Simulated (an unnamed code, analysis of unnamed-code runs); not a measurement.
# AlN (F-43m): V_Al, q = −1

How does the lattice of AlN (F-43m) respond to V_Al at charge −1, and which states lie at the filling edge? The model is a cell of 54 host atoms with 1 Al taken out.

Program: the unnamed code. Level of theory: plane-wave PAW DFT, PBE; relaxation and single points of a defect supercell at fixed charge in a uniform background. Results are calculated unless marked as measured.

## 1. Starting point

The cell holds 53 atoms: 26 Al and 27 N. Cell: a = 9.339 Å, b = 9.339 Å, c = 9.339 Å, α = 60.0°, β = 60.0°, γ = 60.0°. It derives from AlN (space group F-43m). Nearest the centre at fractional (0.333, 0.667, 0.667): N30 at 1.91 Å, N18 at 1.91 Å, N35 at 1.91 Å, N34 at 1.91 Å, Al29 at 3.11 Å, Al25 at 3.11 Å, Al17 at 3.11 Å, Al21 at 3.11 Å. The cell carries charge −1.

Structure file:

```xyz
53
Lattice="0.0000 6.6037 6.6037 6.6037 0.0000 6.6037 6.6037 6.6037 0.0000" Properties=species:S:1:pos:R:3 pbc="T T T"
Al    0.0000    0.0000    0.0000
N     1.1006    1.1006    1.1006
Al    2.2012    2.2012    0.0000
N     3.3019    3.3019    1.1006
Al    4.4025    4.4025    0.0000
N     5.5031    5.5031    1.1006
Al    2.2012    0.0000    2.2012
N     3.3019    1.1006    3.3019
Al    4.4025    2.2012    2.2012
N     5.5031    3.3019    3.3019
Al    6.6037    4.4025    2.2012
N     7.7044    5.5031    3.3019
Al    4.4025    0.0000    4.4025
N     5.5031    1.1006    5.5031
Al    6.6037    2.2012    4.4025
N     7.7044    3.3019    5.5031
Al    8.8050    4.4025    4.4025
N     9.9056    5.5031    5.5031
Al    0.0000    2.2012    2.2012
N     1.1006    3.3019    3.3019
Al    2.2012    4.4025    2.2012
N     3.3019    5.5031    3.3019
Al    4.4025    6.6037    2.2012
N     5.5031    7.7044    3.3019
Al    2.2012    2.2012    4.4025
N     3.3019    3.3019    5.5031
Al    4.4025    4.4025    4.4025
N     5.5031    5.5031    5.5031
Al    6.6037    6.6037    4.4025
N     7.7044    7.7044    5.5031
Al    4.4025    2.2012    6.6037
N     5.5031    3.3019    7.7044
Al    6.6037    4.4025    6.6037
N     7.7044    5.5031    7.7044
N     9.9056    7.7044    7.7044
Al    0.0000    4.4025    4.4025
N     1.1006    5.5031    5.5031
Al    2.2012    6.6037    4.4025
N     3.3019    7.7044    5.5031
Al    4.4025    8.8050    4.4025
N     5.5031    9.9056    5.5031
Al    2.2012    4.4025    6.6037
N     3.3019    5.5031    7.7044
Al    4.4025    6.6037    6.6037
N     5.5031    7.7044    7.7044
Al    6.6037    8.8050    6.6037
N     7.7044    9.9056    7.7044
Al    4.4025    4.4025    8.8050
N     5.5031    5.5031    9.9056
Al    6.6037    6.6037    8.8050
N     7.7044    7.7044    9.9056
Al    8.8050    8.8050    8.8050
N     9.9056    9.9056    9.9056
```

The host's dielectric constants go in as inputs: 4.64 for the electrons alone, 8.51 with the ions, computed on the host (DFPT, PBEsol, on the r2SCAN cell), and a cell off the functional's own equilibrium shifts the ionic part.

The cell's shortest repeat is 9.3 Å.

## 2. Relaxation, PBE

Random displacements of about 0.05 Å break the site symmetry at the start, so that the relaxation can reach a distorted minimum if there is one. Forces are taken at the zone centre alone. The cell holds 1 electron more than the neutral one, with a uniform background that keeps it neutral on the whole.

File qm1.relax_smeared/input.yaml:

```yaml
crystal:
  lattice:
    - [0.0, 6.60374937, 6.60374937]
    - [6.60374937, 0.0, 6.60374937]
    - [6.60374937, 6.60374937, 0.0]
  atoms:
    - { symbol: Al, position: [0.0, 0.0, 0.0] }
    - { symbol: "N", position: [0.08333333, 0.08333333, 0.08333333] }
    - { symbol: Al, position: [0.0, 0.0, 0.33333333] }
    - { symbol: "N", position: [0.08333333, 0.08333333, 0.41666667] }
    - { symbol: Al, position: [0.0, 0.0, 0.66666667] }
    - { symbol: "N", position: [0.08333333, 0.08333333, 0.75] }
    - { symbol: Al, position: [0.0, 0.33333333, 0.0] }
    - { symbol: "N", position: [0.08333333, 0.41666667, 0.08333333] }
    - { symbol: Al, position: [0.0, 0.33333333, 0.33333333] }
    - { symbol: "N", position: [0.08333333, 0.41666667, 0.41666667] }
    - { symbol: Al, position: [0.0, 0.33333333, 0.66666667] }
    - { symbol: "N", position: [0.08333333, 0.41666667, 0.75] }
    - { symbol: Al, position: [0.0, 0.66666667, 0.0] }
    - { symbol: "N", position: [0.08333333, 0.75, 0.08333333] }
    - { symbol: Al, position: [0.0, 0.66666667, 0.33333333] }
    - { symbol: "N", position: [0.08333333, 0.75, 0.41666667] }
    - { symbol: Al, position: [0.0, 0.66666667, 0.66666667] }
    - { symbol: "N", position: [0.08333333, 0.75, 0.75] }
    - { symbol: Al, position: [0.33333333, 0.0, 0.0] }
    - { symbol: "N", position: [0.41666667, 0.08333333, 0.08333333] }
    - { symbol: Al, position: [0.33333333, 0.0, 0.33333333] }
    - { symbol: "N", position: [0.41666667, 0.08333333, 0.41666667] }
    - { symbol: Al, position: [0.33333333, 0.0, 0.66666667] }
    - { symbol: "N", position: [0.41666667, 0.08333333, 0.75] }
    - { symbol: Al, position: [0.33333333, 0.33333333, 0.0] }
    - { symbol: "N", position: [0.41666667, 0.41666667, 0.08333333] }
    - { symbol: Al, position: [0.33333333, 0.33333333, 0.33333333] }
    - { symbol: "N", position: [0.41666667, 0.41666667, 0.41666667] }
    - { symbol: Al, position: [0.33333333, 0.33333333, 0.66666667] }
    - { symbol: "N", position: [0.41666667, 0.41666667, 0.75] }
    - { symbol: Al, position: [0.33333333, 0.66666667, 0.0] }
    - { symbol: "N", position: [0.41666667, 0.75, 0.08333333] }
    - { symbol: Al, position: [0.33333333, 0.66666667, 0.33333333] }
    - { symbol: "N", position: [0.41666667, 0.75, 0.41666667] }
    - { symbol: "N", position: [0.41666667, 0.75, 0.75] }
    - { symbol: Al, position: [0.66666667, 0.0, 0.0] }
    - { symbol: "N", position: [0.75, 0.08333333, 0.08333333] }
    - { symbol: Al, position: [0.66666667, 0.0, 0.33333333] }
    - { symbol: "N", position: [0.75, 0.08333333, 0.41666667] }
    - { symbol: Al, position: [0.66666667, 0.0, 0.66666667] }
    - { symbol: "N", position: [0.75, 0.08333333, 0.75] }
    - { symbol: Al, position: [0.66666667, 0.33333333, 0.0] }
    - { symbol: "N", position: [0.75, 0.41666667, 0.08333333] }
    - { symbol: Al, position: [0.66666667, 0.33333333, 0.33333333] }
    - { symbol: "N", position: [0.75, 0.41666667, 0.41666667] }
    - { symbol: Al, position: [0.66666667, 0.33333333, 0.66666667] }
    - { symbol: "N", position: [0.75, 0.41666667, 0.75] }
    - { symbol: Al, position: [0.66666667, 0.66666667, 0.0] }
    - { symbol: "N", position: [0.75, 0.75, 0.08333333] }
    - { symbol: Al, position: [0.66666667, 0.66666667, 0.33333333] }
    - { symbol: "N", position: [0.75, 0.75, 0.41666667] }
    - { symbol: Al, position: [0.66666667, 0.66666667, 0.66666667] }
    - { symbol: "N", position: [0.75, 0.75, 0.75] }
  host:
    repeats: [3, 3, 3]
    atoms:
      - { symbol: Al, position: [0.0, 0.0, 0.0] }
      - { symbol: "N", position: [0.25, 0.25, 0.25] }
total_charge: -1
basis:
  ecutwfc: 420
  xc_grid: 2
hamiltonian:
  xc: pbe
  pseudopotentials: { kind: paw, paw: { folder: soft_1 } }
kpoints:
  mp_grid: { grid: [1, 1, 1] }
scf:
  occupations: { method: fermi_dirac, width: 0.01 }
  max_iter: 80
output:
  forces: true
  charged_corrections:
    epsilon: 4.64
    static_epsilon: 8.51
    defect_position: [0.333333, 0.666667, 0.666667]
relax:
  f_tol: 0.01
  max_steps: 80
  random_displacement: { amplitude: 0.05, seed: 6626 }
checkpoint:
  write: "../qm1.relax_smeared.run"
  compress: false
  write_wavefunctions: true
  write_every: 100000
```

Command:

```sh
$ dft run input.yaml --threads 4 --pin off --max-ram 7536MiB --backend cpu --events-out ev --progress --plain --runs-dir out
```

Numbers of over 12 decimals in the logs are rounded to 6 here.

Output:

```text
[... repeated set-up lines and file paths are left out, and long positions are rounded to six places ...]
Engine: dft, aarch64-unknown-linux-gnu
Pseudopotentials: kind: paw
Pseudopotential: Al, paw, valence charge 3, recommended cutoff 420 eV (normal), soft_1/Al.paw
Pseudopotential: N, paw, valence charge 5, recommended cutoff 420 eV (normal), soft_1/N.paw
Functional definition: PBE
  parameter kappa = 0.804
  parameter beta = 0.066725
  exchange = pbe_x(kappa = kappa, mu = beta*pi^2/3)
  correlation = pbe_c(beta = beta)
Crystal: 53 atoms, lattice volume = 575.972 Å³
Basis set: ecut = 420 eV, 11191 PW (Γ), exchange–correlation on 128×128×128 points (8 copies of the dense FFT grid, shifted against one another)
Bands: 160, of which v1, the nominal top of the filled ones, is band 107 counted from 1 (106 counted from 0)
Symmetry: 1 space group operations
k-points: 1
Non-local potential: Al, projectors of the file, l = 0: 2, l = 1: 2, l = 2: 1
Non-local potential: N, projectors of the file, l = 0: 2, l = 1: 2, l = 2: 1
PAW form: soft (Blöchl's): semilocal exchange-correlation on the pseudo side does not see the compensation charge
PAW one-centre angular grid: Al, 110 points (default); XC on 64 Gauss nodes
PAW one-centre angular grid: N, 110 points (default); XC on 64 Gauss nodes
Initial density: superposition of atomic densities (chi_scale 0.1, normalization cell, long waves kept (reshape's long-wave potential 0.14 eV rms))
Initial wavefunctions: pseudopotential atomic-orbital guess
Functional: x = pbe(κ = 0.804, μ = 0.219515), c = pbe(β = 0.066725)
SCF iter   1: F=—  HF=-24427.867474 eV  |F-HF|=—  |Δ(HF+E_count)|=         —  Δρ=1.33e-1  dr2=1.26e2  ethr=3.10e-3  ⟨swp⟩=6.0  Hψ=702  notcnv=0  defer=25
preconditioner: auto → Resta (q_TF=auto, 2.313 Å⁻¹)  ε∞=3.7  [insulator: Δε(μ)=0.101 eV  Ē_g=13.717 eV  σ=0.010 eV  W_gap=0.99  n_scr=112 (ndim 8)  ℏωp=22.6 eV  f_vac=0.000  D(μ)=2.51/eV (n_scr^D=8)  ε∞_Penn≈3.7]
SCF iter   2: F=—  HF=-24396.489952 eV  |F-HF|=—  |Δ(HF+E_count)|=    3.14e1  Δρ=5.86e-2  dr2=2.44e1  ethr=3.10e-3  ⟨swp⟩=3.0  Hψ=305  notcnv=0  defer=45
SCF iter   3: F=—  HF=-24394.248425 eV  |F-HF|=—  |Δ(HF+E_count)|=    2.24e0  Δρ=4.57e-2  dr2=1.54e1  ethr=3.10e-3  ⟨swp⟩=3.0  Hψ=231  notcnv=0  defer=45
SCF iter   4: F=—  HF=-24392.908646 eV  |F-HF|=—  |Δ(HF+E_count)|=    1.34e0  Δρ=3.23e-2  dr2=7.10e0  ethr=3.10e-3  ⟨swp⟩=2.0  Hψ=193  notcnv=0  defer=45
SCF iter   5: F=—  HF=-24392.667642 eV  |F-HF|=—  |Δ(HF+E_count)|=   2.41e-1  Δρ=2.78e-2  dr2=6.77e0  ethr=3.10e-3  ⟨swp⟩=2.0  Hψ=117  notcnv=0  defer=45
SCF iter   6: F=—  HF=-24392.314702 eV  |F-HF|=—  |Δ(HF+E_count)|=   3.53e-1  Δρ=2.48e-2  dr2=5.54e0  ethr=3.10e-3  ⟨swp⟩=1.0  Hψ=184  notcnv=0  defer=45
SCF iter   7: F=—  HF=-24392.269666 eV  |F-HF|=—  |Δ(HF+E_count)|=   4.50e-2  Δρ=6.96e-3  dr2=3.59e-1  ethr=2.59e-3  ⟨swp⟩=1.0  Hψ=115  notcnv=0  defer=45
SCF iter   8: F=—  HF=-24392.271676 eV  |F-HF|=—  |Δ(HF+E_count)|=   2.01e-3  Δρ=7.70e-3  dr2=5.25e-1  ethr=1.68e-4  ⟨swp⟩=1.0  Hψ=115  notcnv=0  defer=45
SCF iter   9: F=—  HF=-24392.272708 eV  |F-HF|=—  |Δ(HF+E_count)|=   1.03e-3  Δρ=8.94e-3  dr2=7.04e-1  ethr=1.68e-4  ⟨swp⟩=1.0  Hψ=115  notcnv=0  defer=45
SCF iter  10: F=—  HF=-24392.280174 eV  |F-HF|=—  |Δ(HF+E_count)|=   7.47e-3  Δρ=1.51e-2  dr2=2.07e0  ethr=1.68e-4  ⟨swp⟩=1.0  Hψ=115  notcnv=0  defer=45  recentre
SCF iter  11: F=—  HF=-24392.274618 eV  |F-HF|=—  |Δ(HF+E_count)|=   5.56e-3  Δρ=1.12e-2  dr2=1.13e0  ethr=1.68e-4  ⟨swp⟩=1.0  Hψ=115  notcnv=0  defer=45
SCF iter  12: F=—  HF=-24392.290343 eV  |F-HF|=—  |Δ(HF+E_count)|=   1.57e-2  Δρ=1.40e-2  dr2=1.74e0  ethr=1.68e-4  ⟨swp⟩=1.0  Hψ=115  notcnv=0  defer=45
SCF iter  13: F=—  HF=-24392.274034 eV  |F-HF|=—  |Δ(HF+E_count)|=   1.63e-2  Δρ=9.55e-3  dr2=8.19e-1  ethr=1.68e-4  ⟨swp⟩=1.0  Hψ=115  notcnv=0  defer=45
SCF iter  14: F=—  HF=-24392.266555 eV  |F-HF|=—  |Δ(HF+E_count)|=   7.48e-3  Δρ=1.21e-3  dr2=1.35e-2  ethr=1.68e-4  ⟨swp⟩=1.0  Hψ=115  notcnv=0  defer=45
SCF iter  15: F=—  HF=-24392.266489 eV  |F-HF|=—  |Δ(HF+E_count)|=   6.67e-5  Δρ=4.13e-4  dr2=1.66e-3  ethr=6.30e-6  ⟨swp⟩=1.0  Hψ=115  notcnv=0  defer=45
SCF iter  16: F=—  HF=-24392.267108 eV  |F-HF|=—  |Δ(HF+E_count)|=   6.19e-4  Δρ=6.83e-4  dr2=4.36e-3  ethr=7.77e-7  ⟨swp⟩=1.0  Hψ=160  notcnv=0  defer=45
SCF iter  17: F=—  HF=-24392.267110 eV  |F-HF|=—  |Δ(HF+E_count)|=   2.46e-6  Δρ=7.29e-4  dr2=4.80e-3  ethr=7.77e-7  ⟨swp⟩=1.0  Hψ=115  notcnv=0  defer=45
SCF iter  18: F=—  HF=-24392.267087 eV  |F-HF|=—  |Δ(HF+E_count)|=   2.26e-5  Δρ=4.66e-4  dr2=2.03e-3  ethr=7.77e-7  ⟨swp⟩=1.0  Hψ=115  notcnv=0  defer=45
SCF iter  19: F=—  HF=-24392.267072 eV  |F-HF|=—  |Δ(HF+E_count)|=   1.55e-5  Δρ=9.13e-5  dr2=6.71e-5  ethr=7.77e-7  ⟨swp⟩=1.0  Hψ=115  notcnv=0  defer=45
SCF iter  20: F=—  HF=-24392.267070 eV  |F-HF|=—  |Δ(HF+E_count)|=   1.36e-6  Δρ=7.67e-5  dr2=6.11e-5  ethr=3.14e-8  ⟨swp⟩=1.0  Hψ=115  notcnv=0  defer=45
SCF iter  21: F=—  HF=-24392.267072 eV  |F-HF|=—  |Δ(HF+E_count)|=   1.63e-6  Δρ=1.84e-4  dr2=3.01e-4  ethr=2.86e-8  ⟨swp⟩=1.0  Hψ=115  notcnv=0  defer=45  recentre
SCF iter  22: F=—  HF=-24392.267070 eV  |F-HF|=—  |Δ(HF+E_count)|=   2.31e-6  Δρ=1.72e-5  dr2=2.98e-6  ethr=2.86e-8  ⟨swp⟩=1.0  Hψ=115  notcnv=0  defer=45
SCF iter  23: F=—  HF=-24392.267070 eV  |F-HF|=—  |Δ(HF+E_count)|=   4.48e-8  Δρ=3.24e-5  dr2=8.30e-6  ethr=1.17e-9  ⟨swp⟩=3.0  Hψ=273  notcnv=0
SCF iter  24: F=-24392.267069 eV  HF=-24392.267070 eV  |F-HF|=1.24e-6  |Δ(HF+E_count)|=   4.83e-8  Δρ=1.19e-5  dr2=1.37e-6  ethr=1.17e-9  ⟨swp⟩=1.0  Hψ=279  notcnv=0
SCF 1 converged in 24 iterations: F = -24392.267069 eV  dr2 = 1.37e-6
  greatest PAW one-centre occupation: 0.795 electrons in one spin orbital (limit 2), on the N atom at site 29 (counted from 0), in its partial waves of l = 0
relax step   1: F+E_penalty+E_count = -24392.26706857 eV  Δ(F+E_penalty+E_count) = +0.000e0 eV  max|allowed force component| = 2.173e0 eV/Å  Δτ_max = 0.0000 Å  (24 SCF iters, dr2 threshold 2.50e-6 eV, accepted)
[... the SCF cycles and remarks between the steps are left out from here to the last step ...]
relax step   2: F+E_penalty+E_count = -24394.27518636 eV  Δ(F+E_penalty+E_count) = -2.008e0 eV  max|allowed force component| = 1.273e0 eV/Å  Δτ_max = 0.1879 Å  (19 SCF iters, dr2 threshold 1.00e-4 eV, accepted)
relax step   3: F+E_penalty+E_count = -24394.96184797 eV  Δ(F+E_penalty+E_count) = -6.867e-1 eV  max|allowed force component| = 2.065e-1 eV/Å  Δτ_max = 0.1114 Å  (18 SCF iters, dr2 threshold 1.00e-4 eV, accepted)
relax step   4: F+E_penalty+E_count = -24394.97466578 eV  Δ(F+E_penalty+E_count) = -1.282e-2 eV  max|allowed force component| = 1.855e-2 eV/Å  Δτ_max = 0.0247 Å  (21 SCF iters, dr2 threshold 2.67e-6 eV, accepted)
SCF iter   1: F=—  HF=-24394.974440 eV  |F-HF|=—  |Δ(HF+E_count)|=         —  Δρ=1.47e-3  dr2=2.13e-2  ethr=1.38e-4  ⟨swp⟩=3.0  Hψ=260  notcnv=0  defer=45
SCF iter   2: F=—  HF=-24394.975250 eV  |F-HF|=—  |Δ(HF+E_count)|=   8.10e-4  Δρ=3.81e-3  dr2=1.27e-1  ethr=9.94e-6  ⟨swp⟩=1.0  Hψ=184  notcnv=0  defer=45
SCF iter   3: F=—  HF=-24394.974313 eV  |F-HF|=—  |Δ(HF+E_count)|=   9.37e-4  Δρ=2.70e-4  dr2=8.77e-4  ethr=9.94e-6  ⟨swp⟩=1.0  Hψ=115  notcnv=0  defer=45
SCF iter   4: F=—  HF=-24394.974317 eV  |F-HF|=—  |Δ(HF+E_count)|=   4.28e-6  Δρ=3.78e-4  dr2=1.51e-3  ethr=4.10e-7  ⟨swp⟩=1.0  Hψ=115  notcnv=0  defer=45
SCF iter   5: F=—  HF=-24394.974323 eV  |F-HF|=—  |Δ(HF+E_count)|=   6.06e-6  Δρ=2.72e-4  dr2=8.73e-4  ethr=4.10e-7  ⟨swp⟩=1.0  Hψ=115  notcnv=0  defer=45
SCF iter   6: F=—  HF=-24394.974318 eV  |F-HF|=—  |Δ(HF+E_count)|=   5.45e-6  Δρ=1.15e-4  dr2=1.72e-4  ethr=4.08e-7  ⟨swp⟩=1.0  Hψ=115  notcnv=0  defer=45
SCF iter   7: F=—  HF=-24394.974277 eV  |F-HF|=—  |Δ(HF+E_count)|=   4.03e-5  Δρ=1.52e-4  dr2=2.56e-4  ethr=8.06e-8  ⟨swp⟩=1.0  Hψ=115  notcnv=0  defer=45
SCF iter   8: F=—  HF=-24394.974276 eV  |F-HF|=—  |Δ(HF+E_count)|=   8.97e-7  Δρ=3.22e-5  dr2=1.01e-5  ethr=8.06e-8  ⟨swp⟩=1.0  Hψ=115  notcnv=0  defer=45
SCF iter   9: F=—  HF=-24394.974798 eV  |F-HF|=—  |Δ(HF+E_count)|=   5.21e-4  Δρ=5.35e-5  dr2=2.78e-5  ethr=4.72e-9  ⟨swp⟩=2.0  Hψ=185  notcnv=0  defer=45
SCF iter  10: F=—  HF=-24394.974798 eV  |F-HF|=—  |Δ(HF+E_count)|=   2.19e-7  Δρ=2.36e-5  dr2=5.73e-6  ethr=4.72e-9  ⟨swp⟩=1.0  Hψ=115  notcnv=0  defer=45
SCF iter  11: F=—  HF=-24394.974798 eV  |F-HF|=—  |Δ(HF+E_count)|=   3.90e-8  Δρ=3.92e-6  dr2=1.12e-7  ethr=2.68e-9  ⟨swp⟩=1.0  Hψ=115  notcnv=0  defer=45
SCF iter  12: F=-24394.974798 eV  HF=-24394.974798 eV  |F-HF|=7.93e-9  |Δ(HF+E_count)|=   2.54e-9  Δρ=9.57e-7  dr2=1.07e-8  ethr=4.67e-11  ⟨swp⟩=3.0  Hψ=367  notcnv=0
SCF 5 converged in 12 iterations: F = -24394.974798 eV  dr2 = 1.07e-8
relax step   5: F+E_penalty+E_count = -24394.97479767 eV  Δ(F+E_penalty+E_count) = -1.319e-4 eV  max|allowed force component| = 5.877e-3 eV/Å  Δτ_max = 0.0014 Å  (12 SCF iters, accepted)
NSCF: frozen V_eff on 1 k-points
the band table was solved once a step of the walk had ended and its energy, with any forces and stress, was formed, with the checks that follow a solve (846 applications of the Hamiltonian). They found nothing against the state; [...]
SCF converged after 12 iterations
Free energy (F): -24394.974798 eV
Harris-Foulkes:  -24394.974798 eV  (|F-HF|=7.93e-9)
Internal energy: -24394.936607 eV  (E = F + TS)
E sigma→0 (E₀):  -24394.955702 eV
Entropy (-TS):   -0.038191 eV (-0.721 meV/atom)
Fermi energy:    7.496023 eV
--- Per-component energies (eV) ---
  E_band       = 320.558523
  E_kinetic    = 4209.476367
  E_local      = -5933.377950  (includes V_loc(G=0)·N_el)
  E_nonlocal   = 1191.243689
  E_hartree    = 2178.368331
  E_xc         = -2635.091220
  E_vxc        = -2856.924155  (∫ρ·V_xc dr)
  E_paw        = -15672.773887  (= ΣΔE_a)
  E_vpaw       = -646.618812  (= ΣTr[D̂ρ^β])
  E_aug_tail   = 0.023198  (compensation charges beyond the density's cutoff)
  E_ewald      = -7732.805136
  E_smearing   = -0.038191  (= −TS)
  E_closure    = 0.000000  (closes the sum)
  E_deformation_potential = -16.381191  (in the stress; not in F)
  Σ components = -24394.974798   (vs F -24394.974798, Δ=0.00e0)
--- Forces (eV/Å), atoms counted from 1 ---
  atom   1  Al     0.00010679    -0.00092780    -0.00029452
  atom   2  N      0.00052046    -0.00030420    -0.00042149
  [... 10 atoms left out ...]
  atom  13  Al     0.00058397    -0.00442787    -0.00005935
  [... 4 atoms left out ...]
  atom  18  N     -0.00002154     0.00085829     0.00093422
  [... 4 atoms left out ...]
  atom  23  Al     0.00063422     0.00004568     0.00080347
  [... 1 atom left out ...]
  atom  25  Al    -0.00434925    -0.00041054     0.00027578
  [... 4 atoms left out ...]
  atom  30  N      0.00108934     0.00003487     0.00154567
  atom  31  Al    -0.00109086    -0.00074373    -0.00008858
  [... 2 atoms left out ...]
  atom  34  N      0.00063748     0.00110017    -0.00040766
  atom  35  N      0.00029678     0.00037762    -0.00080652
  [... 10 atoms left out ...]
  atom  46  Al     0.00165162    -0.00129430    -0.00392862
  [... 5 atoms left out ...]
  atom  52  Al    -0.00000274     0.00043706     0.00064509
  [... 1 atom left out ...]
  max |Σ_I F_I| component: 2.81e-5 eV/Å
--- Charged-cell corrections in eV (Makov–Payne, q = -1.000 e, ε = 8.510) ---
  F (periodic)     = -24394.974798  (uncorrected; the corrections below are reported, never added to it)
  E_corr1          = +0.293696  (monopole, q²α_M/2εL)
  F Makov-Payne    = -24394.681102  (F + E_corr1; no measured alignment; for a localised charge, not one spread in a band: unchecked)
  no potential alignment in this run, which stands beside a crystal: run the host's input off dft write-host-input, and read the two finished runs by dft place-levels (neither reads a slab, a wire or a sheet, whose cell leaves a vacuum)
--- Band table (eV) ---
  k-point 0: bands = ["-8.3982", "-7.1389", "-7.1045", "-7.1043", [... 152 left out ...] "16.7503", "16.8941", "16.8941", "16.8942"]
--- Relaxed structure (5 steps of the walk, 5 accepted, 0 SCFs on fresh bases) ---
  F+E_penalty+E_count = -24394.97479767 eV   max|allowed force component| = 5.877e-3 eV/Å
  atoms:
    - { symbol: Al, position: [0.000288, -0.000883, -0.000394] }
    - { symbol: N, position: [0.082957, 0.083052, 0.083535] }
    [... 10 atoms left out ...]
    - { symbol: Al, position: [0.001023, 0.666110, -0.000649] }
    [... 4 atoms left out ...]
    - { symbol: N, position: [0.052548, 0.759851, 0.760329] }
    [... 4 atoms left out ...]
    - { symbol: Al, position: [0.332816, -0.001156, 0.666610] }
    [... 1 atom left out ...]
    - { symbol: Al, position: [0.332816, 0.334316, -0.000641] }
    [... 4 atoms left out ...]
    - { symbol: N, position: [0.426552, 0.385845, 0.760334] }
    - { symbol: Al, position: [0.332826, 0.666128, -0.000660] }
    [... 2 atoms left out ...]
    - { symbol: N, position: [0.426551, 0.759858, 0.386315] }
    - { symbol: N, position: [0.426530, 0.759832, 0.760316] }
    [... 10 atoms left out ...]
    - { symbol: Al, position: [0.665583, 0.334300, 0.666599] }
    [... 5 atoms left out ...]
    - { symbol: Al, position: [0.665543, 0.666121, 0.666616] }
    [... 1 atom left out ...]
```

Run time: 17 s. Hardware: 4 threads of Arm Neoverse V2, shared host; peak memory 0.63 GiB; 61 s of CPU time.

Relaxation path:

| step | energy less that of the first step (eV) | largest force component (eV/Å) |
| --- | --- | --- |
| 1 | 0.0000 | 2.1731 |
| 2 | -2.0081 | 1.2730 |
| 3 | -2.6948 | 0.2065 |
| 4 | -2.7076 | 0.0186 |
| 5 | -2.7077 | 0.0059 |

The atoms that moved most (Å, from the sites as typed, ahead of the random displacement, the mean shift of all atoms taken out):

| atom | dx | dy | dz | length |
| --- | --- | --- | --- | --- |
| N34 | -0.134 | -0.134 | 0.134 | 0.233 |
| N30 | -0.134 | 0.134 | -0.134 | 0.233 |
| N18 | 0.134 | -0.134 | -0.134 | 0.233 |
| N35 | 0.134 | 0.134 | 0.134 | 0.232 |
| Al23 | -0.007 | -0.003 | -0.007 | 0.010 |
| Al13 | -0.007 | 0.003 | 0.007 | 0.010 |
| Al50 | 0.007 | 0.003 | -0.007 | 0.010 |
| Al52 | -0.003 | -0.007 | -0.007 | 0.010 |

The largest force component ends at 0.0059 eV/Å, within the tolerance of 0.01 eV/Å. The energy fell by 2.71 eV, counted from the randomly displaced start.

Neighbours of the ideal centre at the end:

| atom | distance (Å) |
| --- | --- |
| N35 | 2.135 |
| N34 | 2.138 |
| N18 | 2.141 |
| N30 | 2.141 |
| Al23 | 3.100 |
| Al52 | 3.100 |
| Al21 | 3.101 |
| Al50 | 3.101 |
| Al31 | 3.102 |
| Al5 | 3.103 |
| Al46 | 3.103 |
| Al33 | 3.105 |
| Al13 | 3.105 |
| Al25 | 3.105 |
| Al17 | 3.107 |
| Al29 | 3.107 |

[end of part 1 of 2]

[Logs are printed without paths, hosts, clocks, repeated set-up lines and the standing remarks that a program may print on its own settings, such as how far it seeks lower states.]

[Hosts, paths, dates, database ids (printed as entryN), source tags and the programs' standing remarks are cut or masked in the printed files.]

[A defect's name tells the site on which it was built; relaxed atoms can leave that site.]

[For some hosts the program warned that the k-mesh of the response run may be too coarse for force constants and the static dielectric constant; such warnings are not shown here.]
